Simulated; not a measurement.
# The (100) face of fcc Ag (6-atom slab): surface electronic structure, part 3 of 3

Aim: the bands that angle-resolved photoemission would see on the (100) face of fcc Ag (6-atom slab), and the vacuum level. Spin–orbit coupling is left out of the bands unless a step names it.

From the literature, measured:
- Work function, bare Ag(001) substrate: 4.36 eV (photoemission secondary electron cut-off; sputtered and annealed single crystal in UHV). “Tunable Energy Level Alignment in the Multilayers of Carboxylic Acids on Silver”, 2022, arxiv:2204.02141.
- Work function, clean Ag(100) surface: 4.38 eV (secondary electron cutoff, synchrotron photoelectron spectroscopy; single crystal cleaned by Ar+ sputtering and annealing in UHV). “Robust Dipolar Layers between Organic Semiconductors and Silver for Energy-Level Alignment”, 2024, pmc:11009919.
- Work function, clean Ag(100): 4.64 eV (photoelectric measurement; bulk Ag crystal face, literature value; Literature value quoted for comparison with 3D Ag islands). Quoted in “Spatial inhomogeneity and temporal dynamics of a 2D electron gas in interaction with a 2D adatom gas”, 2017, pmc:5587567.

DFT, PBEsol, plane-wave PAW, scalar-relativistic; PAW set soft_1.

So far, work function, upper face (eV): step 2 (relaxation) 4.34; step 3 (layer-resolved bands, DOS and potential) 4.39.

### 4. Z+1 stand-in on atom 1

System of this step: CdAg23. The cell holds 24 atoms: 1 Cd and 23 Ag. Its edges and angles: a = 5.778 Å, b = 8.171 Å, c = 23.214 Å, α = 90.0°, β = 90.0°, γ = 135.0°. It derives from Ag. Regions: L1, 4 atoms (1 Cd and 3 Ag); L2, 4 atoms (4 Ag); L3, 4 atoms (4 Ag); mid, 4 atoms (4 Ag); rest, 8 atoms (8 Ag). Vacuum lies along c.

An atom with a screened core hole acts much like the next element, so total energies with that element on different sites give core-level shifts. The cell is repeated 2×2×1 to part the stand-in from its images.

Input file input.yaml:

```yaml
crystal:
  lattice:
    - [5.777769509, 0.0, 0.0]
    - [-5.777769509, 5.777769509, 0.0]
    - [0.0, 0.0, 23.21375]
  atoms:
    - { symbol: Cd, position: [0.5, 0.5, 0.7147440282] }
    - { symbol: Ag, position: [0.5, 1.0, 0.7147440282] }
    - { symbol: Ag, position: [1.0, 0.5, 0.7147440282] }
    - { symbol: Ag, position: [1.0, 1.0, 0.7147440282] }
    - { symbol: Ag, position: [0.5, 0.25, 0.630217913] }
    - { symbol: Ag, position: [0.5, 0.75, 0.630217913] }
    - { symbol: Ag, position: [1.0, 0.25, 0.630217913] }
    - { symbol: Ag, position: [1.0, 0.75, 0.630217913] }
    - { symbol: Ag, position: [0.5, 0.5, 0.543998708] }
    - { symbol: Ag, position: [0.5, 1.0, 0.543998708] }
    - { symbol: Ag, position: [1.0, 0.5, 0.543998708] }
    - { symbol: Ag, position: [1.0, 1.0, 0.543998708] }
    - { symbol: Ag, position: [0.5, 0.25, 0.456001292] }
    - { symbol: Ag, position: [0.5, 0.75, 0.456001292] }
    - { symbol: Ag, position: [1.0, 0.25, 0.456001292] }
    - { symbol: Ag, position: [1.0, 0.75, 0.456001292] }
    - { symbol: Ag, position: [0.5, 0.5, 0.369782087] }
    - { symbol: Ag, position: [0.5, 1.0, 0.369782087] }
    - { symbol: Ag, position: [1.0, 0.5, 0.369782087] }
    - { symbol: Ag, position: [1.0, 1.0, 0.369782087] }
    - { symbol: Ag, position: [0.5, 0.25, 0.2852559718] }
    - { symbol: Ag, position: [0.5, 0.75, 0.2852559718] }
    - { symbol: Ag, position: [1.0, 0.25, 0.2852559718] }
    - { symbol: Ag, position: [1.0, 0.75, 0.2852559718] }
kpoints:
  mp_grid: { grid: [10, 10, 1] }
scf:
  occupations: { method: fermi_dirac, width: 0.05 }
  n_extra_bands: 10
hamiltonian:
  xc: pbesol
  pseudopotentials: { kind: paw, paw: { folder: soft_1 }, xc_functional: pbe }
output:
  forces: true
  write_potential: true
  volumetric_format: []
efield:
  axis: 3
  dipole_correction: true
```

Launch:

```sh
$ dft run input.yaml --threads 8 --pin off --max-ram 22528MiB --backend cpu --events-out ev --progress --plain --runs-dir out
```

Numbers of over 12 decimals in the logs are rounded to 6 here.

The log of the run:

```text
[...]
Crystal: 24 atoms, lattice volume = 774.936 Å³
Basis set: ecut = 420 eV, 15217 PW (Γ), exchange–correlation on 80×120×320 points (8 copies of the dense FFT grid, shifted against one another)
Bands: 239, of which v1, the nominal top of the filled ones, is band 229 counted from 1 (228 counted from 0)
Symmetry: 8 space group operations
[...]
k-points: 21 of 100
[...]
SCF iter   1: F=—  HF=-181200.247583 eV  |F-HF|=—  |Δ(HF+E_count)|=         —  Δρ=5.55e-2  dr2=2.73e1  ethr=3.10e-3  p=0.000 e·Å  D=1.26e-7 V/Å  ΔV_dip=-0.00 eV  dr2_dipole=3.34e-1  V_vac-E_F(+/−)=4.68/4.68 eV  ⟨swp⟩=6.0  Hψ=19004  notcnv=0
efield: sawtooth ramp at fractional position 0.9500 (placed from the atoms, in the widest stretch of the axis that holds none; the zero of the levels goes with the place), width 0.1000; the density the first Hamiltonian is built on has a dipole p = 0.000 e·Å; the dipole correction subtracts the counter field D = 1.26e-7 V/Å, which shifts the + side's vacuum level by -0.00 eV against the − side's; the planar-averaged density in the ramp window peaks in size at 1.9e-5 e/Å³
[...]
SCF iter   2: F=—  HF=-181206.594877 eV  |F-HF|=—  |Δ(HF+E_count)|=    6.35e0  Δρ=8.09e-2  dr2=4.40e1  ethr=3.10e-3  p=0.031 e·Å  D=7.19e-3 V/Å  ΔV_dip=-0.17 eV  dr2_dipole=1.45e-3  V_vac-E_F(+/−)=4.11/4.28 eV  ⟨swp⟩=3.0  Hψ=14242  notcnv=0  defer=23
[...]
SCF iter  10: F=-181192.901467 eV  HF=-181192.901467 eV  |F-HF|=1.72e-8  |Δ(HF+E_count)|=   1.80e-9  Δρ=2.17e-6  dr2=3.01e-8  ethr=2.19e-11  p=0.017 e·Å  D=3.94e-3 V/Å  ΔV_dip=-0.09 eV  dr2_dipole=6.75e-11  V_vac-E_F(+/−)=4.29/4.38 eV  ⟨swp⟩=15.2  Hψ=39765  notcnv=0
WARN: efield: at this solve's end the planar-averaged density reaches 1.17e-5 e/Å³ inside the ramp window [0.9069, 0.0931] (bound 1e-5 e/Å³), and -2.07e-6 e/Å³ on another of its planes; the window's nearer edge stands 4.46 Å from this solve's nearest atom along the axis. Its work functions, free energy, forces, stress, dipole, levels and responses can be off, and this figure does not tell by how much. A short vacuum, a low `basis.ecutwfc` or `basis.ecutrho_ratio` and negative occupations (`scf.occupations.method`) can put density there. See the manual's quickstart, § The vacuum guard
SCF 1 converged in 10 iterations: F = -181192.901467 eV  dr2 = 3.01e-8
[...]
SCF converged after 10 iterations
Free energy (F): -181192.901467 eV
[...]
Internal energy: -181192.844793 eV  (E = F + TS)
E sigma→0 (E₀):  -181192.873130 eV
Entropy (-TS):   -0.056674 eV (-2.361 meV/atom)
Fermi energy:    7.061376 eV
Dipole field:    D = 0.003933 V/Å  (p = 0.016841 e·Å, saw-weighted, corrected)
Work function:   Φ+ = 4.2868 eV   Φ− = 4.3781 eV
Levels:          The Fermi level and band energies are counted from a zero that moves with the ramp; work functions are not
Vacuum region:   at the solve's end the planar-averaged density reaches 1.17e-5 e/Å³ inside the ramp window [0.9069, 0.0931] (bound 1e-5 e/Å³), and -2.07e-6 e/Å³ on another of its planes
[...]
--- Forces (eV/Å), atoms counted from 1 ---
  atom   1  Cd     0.00000000    -0.00000000     0.39142428
  atom   2  Ag     0.00000000     0.00000000     0.04613326
  atom   3  Ag     0.00000000     0.00000000     0.04423487
  atom   4  Ag     0.00000000    -0.00000000     0.04423487
  atom   5  Ag     0.07409612    -0.07409612    -0.10428989
  atom   6  Ag    -0.07409612     0.07409612    -0.10428989
  atom   7  Ag    -0.07409612    -0.07409612    -0.10428989
  atom   8  Ag     0.07409612     0.07409612    -0.10428989
  atom   9  Ag    -0.00000000     0.00000000    -0.12936714
  atom  10  Ag    -0.00000000     0.00000000    -0.17138189
  atom  11  Ag    -0.00000000     0.00000000    -0.10524561
  atom  12  Ag    -0.00000000     0.00000000    -0.10524561
  atom  13  Ag    -0.00230899     0.00230899     0.12588186
  atom  14  Ag     0.00230899    -0.00230899     0.12588186
  atom  15  Ag     0.00230899     0.00230899     0.12588186
  atom  16  Ag    -0.00230899    -0.00230899     0.12588186
  atom  17  Ag    -0.00000000     0.00000000    -0.01205122
  atom  18  Ag    -0.00000000     0.00000000    -0.01939121
  atom  19  Ag    -0.00000000    -0.00000000    -0.00295371
  atom  20  Ag    -0.00000000     0.00000000    -0.00295371
  atom  21  Ag    -0.00253424     0.00253424    -0.01595181
  atom  22  Ag     0.00253424    -0.00253424    -0.01595181
  atom  23  Ag     0.00253424     0.00253424    -0.01595181
  atom  24  Ag    -0.00253424    -0.00253424    -0.01595181
  max |Σ_I F_I| component: 2.19e-6 eV/Å
--- Band table (eV; the first three rows and the last of 21) ---
  k-point 0: bands = [... 225 lower, 6.4830, 6.4835, 6.5464, 6.5464, 6.6920, 6.6920, 7.1266, 7.1285, ... 6 higher]
  k-point 1: bands = [... 225 lower, 6.4934, 6.5639, 6.6335, 6.8083, 7.0464, 7.2284, 7.3858, 7.5120, ... 6 higher]
  k-point 2: bands = [... 225 lower, 6.6221, 6.7976, 6.8190, 6.8612, 7.1553, 7.5229, 7.7532, 8.2410, ... 6 higher]
  k-point 20: bands = [... 225 lower, 5.6108, 5.6343, 5.6343, 6.8260, 7.0169, 7.0169, 7.0501, 8.5505, ... 6 higher]
```

The job ended after 59 s (8 threads of Intel Xeon at 2.60GHz (Ice Lake), shared host; peak memory 8.3 GiB; 7.7 min of CPU time).

This step gave:

| Item | Value |
| --- | --- |
| free energy | -181192.9015 eV |
| energy at zero smearing | -181192.8731 eV |
| smearing term TS | 0.05667 eV |
| Fermi energy | 7.061 eV |
| symmetry operations | 8 |

### 5. Z+1 stand-in on atom 5

System of this step: CdAg23. The cell holds 24 atoms: 23 Ag and 1 Cd. Cell: a = 5.778 Å, b = 8.171 Å, c = 23.214 Å, α = 90.0°, β = 90.0°, γ = 135.0°. It derives from Ag. Regions: L1, 4 atoms (4 Ag); L2, 4 atoms (1 Cd and 3 Ag); L3, 4 atoms (4 Ag); mid, 4 atoms (4 Ag); rest, 8 atoms (8 Ag). Vacuum lies along c.

The same swap on atom 5.

Edit input.yaml of step 4 so:

```diff
@@ -6,3 +6,3 @@
   atoms:
-    - { symbol: Cd, position: [0.5, 0.5, 0.7147440282] }
+    - { symbol: Ag, position: [0.5, 0.5, 0.7147440282] }
     - { symbol: Ag, position: [0.5, 1.0, 0.7147440282] }
@@ -10,3 +10,3 @@
     - { symbol: Ag, position: [1.0, 1.0, 0.7147440282] }
-    - { symbol: Ag, position: [0.5, 0.25, 0.630217913] }
+    - { symbol: Cd, position: [0.5, 0.25, 0.630217913] }
     - { symbol: Ag, position: [0.5, 0.75, 0.630217913] }
```

The log of the run:

```text
[...]
Crystal: 24 atoms, lattice volume = 774.936 Å³
Basis set: ecut = 420 eV, 15217 PW (Γ), exchange–correlation on 80×120×320 points (8 copies of the dense FFT grid, shifted against one another)
Bands: 239, of which v1, the nominal top of the filled ones, is band 229 counted from 1 (228 counted from 0)
Symmetry: 8 space group operations
[...]
k-point 0: bands = [... 225 lower, 6.4392, 6.4392, 6.5225, 6.5243, 6.7373, 6.9493, 7.1092, 7.1092, ... 6 higher]
  k-point 1: bands = [... 225 lower, 6.2567, 6.5235, 6.6026, 6.9286, 7.0978, 7.2095, 7.2445, 7.5848, ... 6 higher]
  k-point 2: bands = [... 225 lower, 6.4264, 6.7625, 6.8276, 6.8350, 7.2703, 7.5022, 7.8339, 8.0981, ... 6 higher]
  k-point 20: bands = [... 225 lower, 5.5448, 5.5765, 5.6471, 6.8876, 6.9525, 6.9525, 7.0348, 8.5446, ... 6 higher]
[key lines of the parts left out:]
SCF converged after 10 iterations
Free energy (F): -181192.698671 eV
Fermi energy:    7.041859 eV
Dipole field:    D = 0.000873 V/Å  (p = 0.003740 e·Å, saw-weighted, corrected)
Work function:   Φ+ = 4.3702 eV   Φ− = 4.3904 eV
```

Wall time 59 s (8 threads); peak memory 8.3 GiB.

Numbers from this step:

```
free energy             : -181192.6987 eV
energy at zero smearing : -181192.6694 eV
smearing term TS        : 0.05845 eV
Fermi energy            : 7.042 eV
```

### 6. Z+1 stand-in on atom 9

System of this step: CdAg23. The cell holds 24 atoms: 23 Ag and 1 Cd. Its edges and angles: a = 5.778 Å, b = 8.171 Å, c = 23.214 Å, α = 90.0°, β = 90.0°, γ = 135.0°. It derives from Ag. Regions: L1, 4 atoms (4 Ag); L2, 4 atoms (4 Ag); L3, 4 atoms (1 Cd and 3 Ag); mid, 4 atoms (4 Ag); rest, 8 atoms (8 Ag). Vacuum lies along c.

The same swap on atom 9.

Edit input.yaml of step 5 so:

```diff
@@ -10,3 +10,3 @@
     - { symbol: Ag, position: [1.0, 1.0, 0.7147440282] }
-    - { symbol: Cd, position: [0.5, 0.25, 0.630217913] }
+    - { symbol: Ag, position: [0.5, 0.25, 0.630217913] }
     - { symbol: Ag, position: [0.5, 0.75, 0.630217913] }
@@ -14,3 +14,3 @@
     - { symbol: Ag, position: [1.0, 0.75, 0.630217913] }
-    - { symbol: Ag, position: [0.5, 0.5, 0.543998708] }
+    - { symbol: Cd, position: [0.5, 0.5, 0.543998708] }
     - { symbol: Ag, position: [0.5, 1.0, 0.543998708] }
```

The log of the run:

```text
[...]
Crystal: 24 atoms, lattice volume = 774.936 Å³
Basis set: ecut = 420 eV, 15217 PW (Γ), exchange–correlation on 80×120×320 points (8 copies of the dense FFT grid, shifted against one another)
Bands: 239, of which v1, the nominal top of the filled ones, is band 229 counted from 1 (228 counted from 0)
Symmetry: 8 space group operations
[...]
k-point 0: bands = [... 225 lower, 6.3406, 6.4626, 6.5020, 6.5020, 7.0508, 7.0508, 7.0930, 7.0996, ... 6 higher]
  k-point 1: bands = [... 225 lower, 6.2143, 6.5102, 6.5853, 6.9421, 7.1454, 7.1932, 7.4147, 7.6118, ... 6 higher]
  k-point 2: bands = [... 225 lower, 6.3927, 6.7790, 6.8278, 6.8294, 7.4205, 7.4757, 7.8581, 8.2023, ... 6 higher]
  k-point 20: bands = [... 225 lower, 5.5772, 5.5880, 5.5880, 6.8585, 6.9754, 6.9754, 7.0151, 8.5938, ... 6 higher]
[key lines of the parts left out:]
SCF converged after 10 iterations
Free energy (F): -181192.752109 eV
Fermi energy:    7.034461 eV
Dipole field:    D = 0.000900 V/Å  (p = 0.003856 e·Å, saw-weighted, corrected)
Work function:   Φ+ = 4.3742 eV   Φ− = 4.3951 eV
```

Wall time 59 s (8 threads); peak memory 8.3 GiB.

This step gave:

```
free energy             : -181192.7521 eV
energy at zero smearing : -181192.7231 eV
smearing term TS        : 0.05804 eV
Fermi energy            : 7.034 eV
```

### 7. Z+1 stand-in on atom 13

System of this step: CdAg23. The cell holds 24 atoms: 23 Ag and 1 Cd. Cell: a = 5.778 Å, b = 8.171 Å, c = 23.214 Å, α = 90.0°, β = 90.0°, γ = 135.0°. It derives from Ag. Regions: L1, 4 atoms (4 Ag); L2, 4 atoms (4 Ag); L3, 4 atoms (4 Ag); mid, 4 atoms (1 Cd and 3 Ag); rest, 8 atoms (8 Ag). Vacuum lies along c.

The same swap on atom 13.

Edit input.yaml of step 6 so:

```diff
@@ -14,3 +14,3 @@
     - { symbol: Ag, position: [1.0, 0.75, 0.630217913] }
-    - { symbol: Cd, position: [0.5, 0.5, 0.543998708] }
+    - { symbol: Ag, position: [0.5, 0.5, 0.543998708] }
     - { symbol: Ag, position: [0.5, 1.0, 0.543998708] }
@@ -18,3 +18,3 @@
     - { symbol: Ag, position: [1.0, 1.0, 0.543998708] }
-    - { symbol: Ag, position: [0.5, 0.25, 0.456001292] }
+    - { symbol: Cd, position: [0.5, 0.25, 0.456001292] }
     - { symbol: Ag, position: [0.5, 0.75, 0.456001292] }
```

The log of the run:

```text
[...]
Crystal: 24 atoms, lattice volume = 774.936 Å³
Basis set: ecut = 420 eV, 15217 PW (Γ), exchange–correlation on 80×120×320 points (8 copies of the dense FFT grid, shifted against one another)
Bands: 239, of which v1, the nominal top of the filled ones, is band 229 counted from 1 (228 counted from 0)
Symmetry: 8 space group operations
[...]
k-point 0: bands = [... 225 lower, 6.3406, 6.4627, 6.5020, 6.5020, 7.0508, 7.0508, 7.0930, 7.0996, ... 6 higher]
  k-point 1: bands = [... 225 lower, 6.2143, 6.5102, 6.5853, 6.9421, 7.1454, 7.1932, 7.4147, 7.6118, ... 6 higher]
  k-point 2: bands = [... 225 lower, 6.3927, 6.7790, 6.8278, 6.8294, 7.4205, 7.4757, 7.8581, 8.2023, ... 6 higher]
  k-point 20: bands = [... 225 lower, 5.5772, 5.5880, 5.5880, 6.8585, 6.9754, 6.9754, 7.0151, 8.5938, ... 6 higher]
[key lines of the parts left out:]
SCF converged after 10 iterations
Free energy (F): -181192.752109 eV
Fermi energy:    7.034460 eV
Dipole field:    D = -0.000894 V/Å  (p = -0.003827 e·Å, saw-weighted, corrected)
Work function:   Φ+ = 4.3951 eV   Φ− = 4.3743 eV
```

Wall time 59 s (8 threads); peak memory 8.3 GiB; 7.7 min of CPU time.

### 8. Shifts from the Z+1 runs

An atom with a screened core hole acts like the next element, so the difference of two such total energies is the shift between the two sites; positive is more bound. Shifts count from the last listed atom of each element.

```csv
atom,region,replaced by,shell meant,free energy (eV),shift (eV)
Ag1,layer 1,Cd,3d,-181192.901,-0.15
Ag5,layer 2,Cd,3d,-181192.699,+0.05
Ag9,layer 3,Cd,3d,-181192.752,-0.00
Ag13,middle,Cd,3d,-181192.752,+0.00
```

The stand-in's nearest image is 5.8 Å away. The method gives no absolute levels and the same shift for every shell of an atom. Sites with equal energies can be equivalent by symmetry.

### 9. Outcome

```json
{
 "work function": "4.39 eV",
 "states held at the top": "-2.47 eV at (½,0) (50 % on each face); -2.76 eV at (½,0) (50 % on each face); -2.93 eV at Γ (48 % on each face)",
 "Ag 4d centre of the filled part above −10 eV, from the plotted curve, layer 1": "-4.07 eV",
 "Ag 4d centre of the filled part above −10 eV, from the plotted curve, layer 3": "-4.36 eV",
 "Ag 4d centre of the filled part above −10 eV, from the plotted curve, middle": "-4.36 eV",
 "Ag core shifts among the listed atoms, from the last listed one": "-0.15 to +0.05 eV"
}
```

What this shows: The Fermi level of the (100) face of fcc Ag (6-atom slab) lies 4.39 eV below the vacuum. 3 levels of weight over 0.3 between −3.0 and 1.7 eV at the labelled points keep to the outer layers (over 36 % in the top region, under 6 % in the middle), as surface states do (in so thin a slab a quantum-well level with a node in the middle can look the same); of these the nearest to the zero is at -2.47 eV ((½,0)). Core shifts by the Z+1 route: Ag -0.15 to +0.05 eV. Among the sites run, the most bound Ag 3d level is that of Ag5 (layer 2), bonded to 12 Ag; the least bound, 0.20 eV shallower, that of Ag1 (layer 1), bonded to 8 Ag. At 21.2 eV the valence spectrum has its highest listed peaks within 9.15 eV at 3.4 eV (Ag 4d) and 4.5 eV (Ag 4d). At 1486.7 eV the valence spectrum has its highest listed peaks within 9.15 eV at 3.4 eV (Ag 4d) and 4.5 eV (Ag 4d). The shell named is the one with most of the intensity, cross sections included, not always the one with most states there. In the main run, from 1486.7 eV towards hard X-rays the Ag 5s share grows by 11 points, as its cross section falls more slowly with photon energy than those of the shells it gains on. Against experiment, the work function is 4.39 eV here and 4.36 eV measured (“Tunable Energy Level Alignment in the Multilayers of Carboxylic Acids on Silver”, 2022, arxiv:2204.02141), alike to 0.05 eV. Papers on this face give 4.36 to 4.64 eV, so a single measurement carries that much doubt. Small or evenly spaced maxima in the DOS and spectra can be ripples of the k-mesh or the slab's few quantum-well levels. Spin–orbit coupling is left out, which matters for the heavy atoms here. The slab's own atoms span 10.0 Å, so bulk bands appear as a few quantum-well levels, and states of the two faces can mix. The program warns of density or levels in the vacuum in some of these runs, so vacuum levels and energy differences can be a little off.

[Logs are printed without paths, hosts, clocks, repeated set-up lines and the standing remarks that a program may print on its own settings, such as how far it seeks lower states.]

[Hosts, paths, dates, database ids (printed as entryN), source tags and the programs' standing remarks are cut or masked in the printed files.]

[Maps of the electrostatic potential energy from the program leave out the sawtooth potential of an applied field or a dipole correction, so their vacuum need not be flat; work functions include it.]
